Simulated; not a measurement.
# MgS (F-43m): V_Mg-H, q = +1, part 2 of 2

Aim: the structure, spin and electronic states of V_Mg-H in MgS (F-43m) with charge +1. The model is a cell of 54 host atoms with 1 Mg taken out and 1 H put in.

Plane-wave PAW DFT, PBEsol and r2SCAN; relaxation and single points of a defect supercell at fixed charge in a uniform background.

So far. Step 2 (Geometry, PBEsol): Neighbours of the added atoms: H54: S30 1.36, Mg25 3.15, Mg46 3.15 Å.

**3. Single point on the relaxed structure**

Level of this step: plane-wave PAW DFT, PBEsol; single point of a charged defect supercell on the structure relaxed with PBEsol.

This run also reports how far each state near the gap is spread, and the spin density at the nuclei.

File qp1_M2.point/input.yaml:

```yaml
crystal:
  checkpoint: "../qp1_M2.relax.run"
  host: checkpoint
total_charge: 1
basis:
  ecutwfc: 420
  xc_grid: 2
hamiltonian:
  xc: pbesol
kpoints:
  mp_grid: { grid: [1, 1, 1], shift: [0.25, 0.25, 0.25] }
magnetization:
  spin_polarized: true
  initial_magnetization: 2
  spin_locking: { lock_magnetization: hard }
scf:
  occupations: { method: fermi_dirac, width: 0.01 }
  max_iter: 80
output:
  forces: true
  eigenvalues: true
  charged_corrections:
    epsilon: 4.14
    static_epsilon: 6.69
    defect_position: [0.333333, 0.666667, 0.666667]
  eigenstates: { localisation: true }
  populations: true
  efg: {}
checkpoint:
  read: "../qp1_M2.relax.run"
  write: "../qp1_M2.point.run"
  compress: false
  write_wavefunctions: false
  write_every: 100000
```

Launch:

```sh
dft run input.yaml --threads 4 --pin off --max-ram 6594MiB --backend cpu --events-out ev --progress --plain --runs-dir out
```

Numbers of over 12 decimals in the logs are rounded to 6 here.

The log of the run:

```text
[...]
crystal.checkpoint: the structure is that of <dir>, a `relax` run, at its step 8: its result, under pbesol at a charge of 1 e; 54 atoms read, 0 with a starting moment; crystal.structure_sha256 for this input is
[...]
Crystal: 54 atoms, lattice volume = 1218.435 Å³
Basis set: ecut = 420 eV, 23589 PW (Γ), exchange–correlation on 162×162×162 points (8 copies of the dense FFT grid, shifted against one another)
Bands: 266, of which v1, the nominal top of the filled ones, is band 211 counted from 1 (210 counted from 0)
Symmetry: 1 space group operations
[...]
k-points: 1
[...]
Starting moments: Σ|m| = 2 μB on 54 of 54 sites; this step starts from the density that it was given
[...]
SCF iter   2: F=-73694.595332 eV  HF=-73694.595332 eV  |F-HF|=7.32e-9  |Δ(HF+E_count)|=   4.00e-9  Δρ=3.15e-7 (↑2.83e-7 ↓3.15e-7)  dr2=7.84e-9  dr2_m=9.21e-11  M=2.000 μB ∫|m|=2.117 μB  ethr=2.83e-12  ⟨swp⟩=2.0  Hψ=908  notcnv=0
SCF 1 converged in 2 iterations: F = -73694.595332 eV  dr2 = 7.84e-9
[...]
SCF converged after 2 iterations
Magnetization: 2.0000 μB (212.0000 up, 210.0000 down)
Absolute magnetization: 2.1132 μB (∫|ρ↑−ρ↓|, with the PAW one-centre terms)
[...]
Per-site moments (μB) at R_I (Å): [(3.993641600766465e-5, 1.006476), (0.000962515, 1.002379), (3.3435069895806144e-5, 1.006635), [... 51 left out ...]
Free energy (F): -73694.595332 eV
[...]
Internal energy: -73694.595332 eV  (E = F + TS)
E sigma→0 (E₀):  -73694.595332 eV
Entropy (-TS):   -0.000000 eV (-0.000 meV/atom)
Fermi energy:    3.107653 (↑ 4.814607, ↓ 3.105399) eV
[...]
--- Forces (eV/Å), atoms counted from 1 ---
  atom   1  Mg    -0.00052443     0.00227919    -0.00059756
  atom   2  S     -0.00073947    -0.00115526    -0.00056114
  [... 2 atoms left out ...]
  atom   5  Mg    -0.00251266     0.00009483    -0.00345202
  [... 7 atoms left out ...]
  atom  13  Mg    -0.00268513    -0.00193800    -0.00023990
  [... 4 atoms left out ...]
  atom  18  S      0.00016225    -0.00192489     0.00148783
  [... 2 atoms left out ...]
  atom  21  Mg    -0.00419977    -0.00082327    -0.00518927
  [... 8 atoms left out ...]
  atom  30  S      0.00144079    -0.00021956     0.00155382
  atom  31  Mg    -0.00017956    -0.00150611    -0.00207028
  [... 2 atoms left out ...]
  atom  34  S      0.00341924    -0.00137974    -0.00011975
  atom  35  S      0.00505701     0.00507408     0.00492457
  [... 14 atoms left out ...]
  atom  50  Mg    -0.00026096    -0.00358691    -0.00265735
  [... 3 atoms left out ...]
  atom  54  H     -0.00185160     0.00145366    -0.00111788
  max |Σ_I F_I| component: 1.34e-5 eV/Å
--- PAW observables at the nuclei: V_zz in 10²¹ V/m², potentials from the cell's mean, atoms counted from 1 ---
  [... 8 lines on atoms farther from the defect left out ...]
  atom   5  Mg V_zz =    +0.439610   η = 0.4351   by run symmetry: allowed
            electrostatic potential = -1098.419873 V   contact ρ = 7763.330471 e/Å³   contact ρ_s (e/Å³): all electrons -0.048671, valence -0.048134
  [... 14 lines on atoms farther from the defect left out ...]
  atom  13  Mg V_zz =    +0.589850   η = 0.1270   by run symmetry: allowed
[...]
atom  18  S  V_zz =   +13.168543   η = 0.0989   by run symmetry: allowed
[...]
atom  21  Mg V_zz =    +0.444811   η = 0.4366   by run symmetry: allowed
[...]
atom  30  S  V_zz =   +14.722718   η = 0.0357   by run symmetry: allowed
[...]
atom  31  Mg V_zz =    +0.642871   η = 0.2003   by run symmetry: allowed
[...]
atom  34  S  V_zz =   +13.232808   η = 0.0987   by run symmetry: allowed
[...]
atom  35  S  V_zz =   +14.808023   η = 0.0382   by run symmetry: allowed
[...]
atom  50  Mg V_zz =    +0.596635   η = 0.1239   by run symmetry: allowed
[...]
atom  54  H  V_zz =    +2.029973   η = 0.0003   by run symmetry: allowed
[...]
--- Charged-cell corrections in eV (Makov–Payne, q = +1.000 e, ε = 4.140 of the electrons, 6.690 with the ions) ---
[...]
E_corr1          = +0.470284  (monopole, q²α_M/2εL)
  F Makov-Payne    = n/a  (the rows are of the electrons' constant alone; dft place-levels tells what screens the charge)
[...]
--- Band table (eV) ---
[...]
--- Löwdin populations: 54 sites ---
  site symbol       q [e]    m [muB]
     0     Mg      8.5857    -0.0000
     1      S      7.2798     0.0015
  [... 2 atoms left out ...]
     4     Mg      8.5829    -0.0027
  [... 7 atoms left out ...]
    12     Mg      8.5841    -0.0034
  [... 4 atoms left out ...]
    17      S      6.9719     0.5177
  [... 2 atoms left out ...]
    20     Mg      8.5829    -0.0027
  [... 8 atoms left out ...]
    29      S      6.7263     0.0126
    30     Mg      8.5821    -0.0029
  [... 2 atoms left out ...]
    33      S      6.9705     0.5204
    34      S      6.9546     0.5470
  [... 14 atoms left out ...]
    49     Mg      8.5840    -0.0034
  [... 3 atoms left out ...]
    53      H      0.8290    -0.0006
  spilling = 0.007469 (of n_electrons = 422.000000)
```

Run time: 26 s. Hardware: 4 threads of Arm Neoverse V2, shared host; peak memory 3.1 GiB.

From eigenstates.tsv, first k-point; energies on the run's zero. The participation number counts the atoms that a state is spread over, of 54; bands count from 0.

```tsv
spin	band	energy (eV)	occupation	participation	largest share on	share
down	204	2.731	1.00	29.1	S24	0.06
down	205	2.755	1.00	20.9	S35	0.11
down	206	2.783	1.00	29.2	S35	0.06
down	207	2.813	1.00	22.4	S18	0.10
down	208	2.920	1.00	26.4	S37	0.07
down	209	2.939	1.00	31.8	S35	0.05
down	210	3.271	0.00	3.9	S35	0.47
down	211	3.399	0.00	4.1	S34	0.34
down	212	6.713	0.00	53.2	Mg29	0.02
down	213	7.344	0.00	48.2	Mg29	0.03
down	214	7.361	0.00	49.1	Mg9	0.03
up	206	2.702	1.00	22.4	S35	0.13
up	207	2.732	1.00	25.5	S12	0.08
up	208	2.765	1.00	34.0	S37	0.04
up	209	2.803	1.00	18.4	S34	0.12
up	210	2.918	1.00	28.7	S10	0.06
up	211	2.932	1.00	30.9	S2	0.06
up	212	6.695	0.00	53.3	Mg29	0.02
up	213	7.332	0.00	48.8	Mg29	0.03
up	214	7.353	0.00	49.3	Mg9	0.03
up	215	7.361	0.00	49.2	Mg15	0.03
up	216	7.718	0.00	46.0	S30	0.05
```

Under PBEsol at one point at (¼, ¼, ¼), the highest filled state is spin down, spread over 32 of 54 atoms, and the lowest empty one, 0.33 eV above it, is spin down, spread over 4 of 54 atoms.

Löwdin populations of the atoms near the centre, and their excess over far atoms of the same element, which can also hold differences between inequivalent host sites (the log counts sites from 0):

```tsv
atom	distance from the centre (Å)	electrons	excess
H54	1.26	0.829	-
S30	2.62	6.726	-0.535
S18	2.66	6.972	-0.289
S34	2.67	6.971	-0.291
S35	2.69	6.955	-0.307
Mg13	4.03	8.584	-0.002
Mg5	4.03	8.583	-0.004
Mg50	4.03	8.584	-0.003
```

The largest moments in the atoms' spheres: S35 0.34, S34 0.33, S18 0.32, S49 0.08, S32 0.07, S53 0.07 μB.

Contact couplings A = (2/3) μ0 ge μB gN μN ρs / (2S h), for each element's most abundant magnetic isotope:

```tsv
atom	isotope	distance from the centre (Å)	contact spin density (e/Å³)	A (MHz)
S18	33S	2.66	0.256	6.5
S34	33S	2.67	0.255	6.5
S35	33S	2.69	0.243	6.2
S32	33S	6.16	0.0551	1.4
S53	33S	6.16	0.0545	1.4
Mg50	25Mg	4.03	-0.0622	1.3
Mg13	25Mg	4.03	-0.0621	1.3
S49	33S	6.16	0.0487	1.2
Mg31	25Mg	4.04	-0.0523	1.1
Mg52	25Mg	4.04	-0.0523	1.1
```

**4. Single point, r2SCAN**

r2SCAN on the same structure is run to see how far the result rests on the functional, though not on the errors that semilocal functionals share. This run also reports how far each state near the gap is spread, and the spin density at the nuclei.

qp1_M2.r2scan/input.yaml, as its differences from qp1_M2.point/input.yaml of step 3:

```diff
@@ -5,6 +5,6 @@
 basis:
-  ecutwfc: 420
+  ecutwfc: 500
   xc_grid: 2
 hamiltonian:
-  xc: pbesol
+  xc: r2scan
 kpoints:
@@ -29,4 +29,3 @@
 checkpoint:
-  read: "../qp1_M2.relax.run"
-  write: "../qp1_M2.point.run"
+  write: "../qp1_M2.r2scan.run"
   compress: false
```

The log of the run:

```text
[...]
Warning: This run holds its total moment fixed (magnetization.spin_locking.lock_magnetization: hard) and mixes its density by anderson or broyden (scf.mixing.algorithm, typed or taken by auto). [...]
[...]
Crystal: 54 atoms, lattice volume = 1218.435 Å³
Basis set: ecut = 500 eV, 30923 PW (Γ), exchange–correlation on 180×180×180 points (8 copies of the dense FFT grid, shifted against one another)
Bands: 266, of which v1, the nominal top of the filled ones, is band 211 counted from 1 (210 counted from 0)
Symmetry: 1 space group operations
[...]
k-points: 1
[...]
Starting moments: Σ|m| = 2 μB on 3 of 54 sites
[...]
atom  54  H  V_zz =    +1.994913   η = 0.0001   by run symmetry: allowed
[...]
E_corr1          = +0.470284  (monopole, q²α_M/2εL)
[...]
--- Band table (eV) ---
[...]
--- Löwdin populations: 54 sites ---
  site symbol       q [e]    m [muB]
     0     Mg      8.5506     0.0000
     1      S      7.3248     0.0005
[...]
4     Mg      8.5481    -0.0036
[...]
12     Mg      8.5494    -0.0045
[...]
17      S      6.9867     0.5494
[...]
20     Mg      8.5480    -0.0037
  [... 8 atoms left out ...]
    29      S      6.7434     0.0093
    30     Mg      8.5478    -0.0042
  [... 2 atoms left out ...]
    33      S      6.9843     0.5532
    34      S      6.9520     0.5999
  [... 14 atoms left out ...]
    49     Mg      8.5493    -0.0046
  [... 3 atoms left out ...]
    53      H      0.8365    -0.0022
  spilling = 0.006973 (of n_electrons = 422.000000)
[key lines of the parts left out:]
SCF converged after 19 iterations
Magnetization: 2.0000 μB (212.0000 up, 210.0000 down)
Free energy (F): -74645.515594 eV
Fermi energy:    3.030424 (↑ 4.988881, ↓ 3.030420) eV
```

Wall time 1.9 min (4 threads); peak memory 4.6 GiB; 7.5 min of CPU time.

Under r2SCAN at one point at (¼, ¼, ¼) the largest force component on this structure is 0.23 eV/Å, so it isn't at rest in these settings.

Under r2SCAN at one point at (¼, ¼, ¼), the highest filled state is spin down, spread over 9 of 54 atoms, and the lowest empty one, 0.52 eV above it, is spin down, spread over 3 of 54 atoms.

The largest moments in the atoms' spheres: S35 0.38, S34 0.35, S18 0.35, S49 0.08, S32 0.06, S53 0.06 μB.

Isotropic hyperfine couplings from the contact spin densities (Fermi contact term with core polarisation, no dipolar part), the largest:

```tsv
atom	isotope	distance from the centre (Å)	contact spin density (e/Å³)	A (MHz)
S35	33S	2.69	0.779	19.8
S34	33S	2.67	0.775	19.7
S18	33S	2.66	0.773	19.7
S49	33S	6.16	0.172	4.4
S32	33S	6.16	0.157	4.0
```

From the caveats of place-levels on the PBEsol run of this state at one point at (¼, ¼, ¼), each cut to its opening words:

- charge +1 (2 μB): how wide its charge is, is not read beside other atoms or cores, and a band state would take no correction
- charge +1 (2 μB): its alignment with the host at atomic sites is doubtful: the mean over the far sites moves by -0.1485 eV from their farther parts to their nearer, more than [...]
- charge +1 (2 μB): flagged: stability check not made

**5. What came out**

- charge: +1
- total moment: 2.00 μB, locked in the input
- energy gained in the first finished relaxation of this state as set up: 1.84 eV, from the start as set up
- largest displacement from the places given at the start (PBEsol): 0.32 Å
- atoms nearest to the centre (PBEsol): H 1.26, S 2.62, S 2.66, S 2.67, S 2.69, Mg 4.03, Mg 4.03, Mg 4.03, Mg 4.03, Mg 4.04, Mg 4.04, Mg 4.04, Mg 4.04, Mg 4.05 Å
- correction by place-levels, image charge and alignment (PBEsol): 0.05 eV
- highest filled state at the first k-point (PBEsol, one point at (¼, ¼, ¼)): spin down, spread over 32 of 54 atoms
- lowest empty state at the first k-point (PBEsol, one point at (¼, ¼, ¼)): 0.33 eV above it, spin down, spread over 4 of 54 atoms
- largest moment in an atom's sphere (PBEsol, one point at (¼, ¼, ¼)): 0.34 μB on S35; 2 others come within a tenth of that
- largest contact hyperfine coupling (PBEsol, one point at (¼, ¼, ¼)): 6.5 MHz (33S, S18)
- highest filled state at the first k-point (r2SCAN, one point at (¼, ¼, ¼)): spin down, spread over 9 of 54 atoms
- lowest empty state at the first k-point (r2SCAN, one point at (¼, ¼, ¼)): 0.52 eV above it, spin down, spread over 3 of 54 atoms
- largest moment in an atom's sphere (r2SCAN, one point at (¼, ¼, ¼)): 0.38 μB on S35; 2 others come within a tenth of that

In words: At charge +1 the cell relaxes by 1.84 eV from its start (a figure that depends in part on that start) in its first finished relaxation; after the last one (PBEsol) atoms stand up to 0.32 Å from the places given at the start; at the first k-point (PBEsol, one point at (¼, ¼, ¼)) the highest filled state is spread over 32 of 54 atoms and the lowest empty one lies 0.33 eV above it. place-levels (PBEsol) holds charge +1 at 2 μB (lowest) and 0 μB (0.17 eV over the lowest), and puts (+1/0) at 0.12 eV above the valence top, with a gap of 3.31 eV. The energy fell by 1.841 eV from the randomly displaced start; against the sites as typed, H54 ends farthest off, by 0.32 Å, once the mean shift is taken out. What this leaves open (PBEsol results): one k-point off the zone centre stands for the whole zone; PBEsol makes the gap too small and tends to spread out bound carriers.

[Logs are printed without paths, hosts, clocks, repeated set-up lines and the standing remarks that a program may print on its own settings, such as how far it seeks lower states.]

[Hosts, paths, dates, database ids (printed as entryN), source tags and the programs' standing remarks are cut or masked in the printed files.]

[A defect's name tells the site on which it was built; relaxed atoms can leave that site.]

[For some hosts the program warned that the k-mesh of the response run may be too coarse for force constants and the static dielectric constant; such warnings are not shown here.]
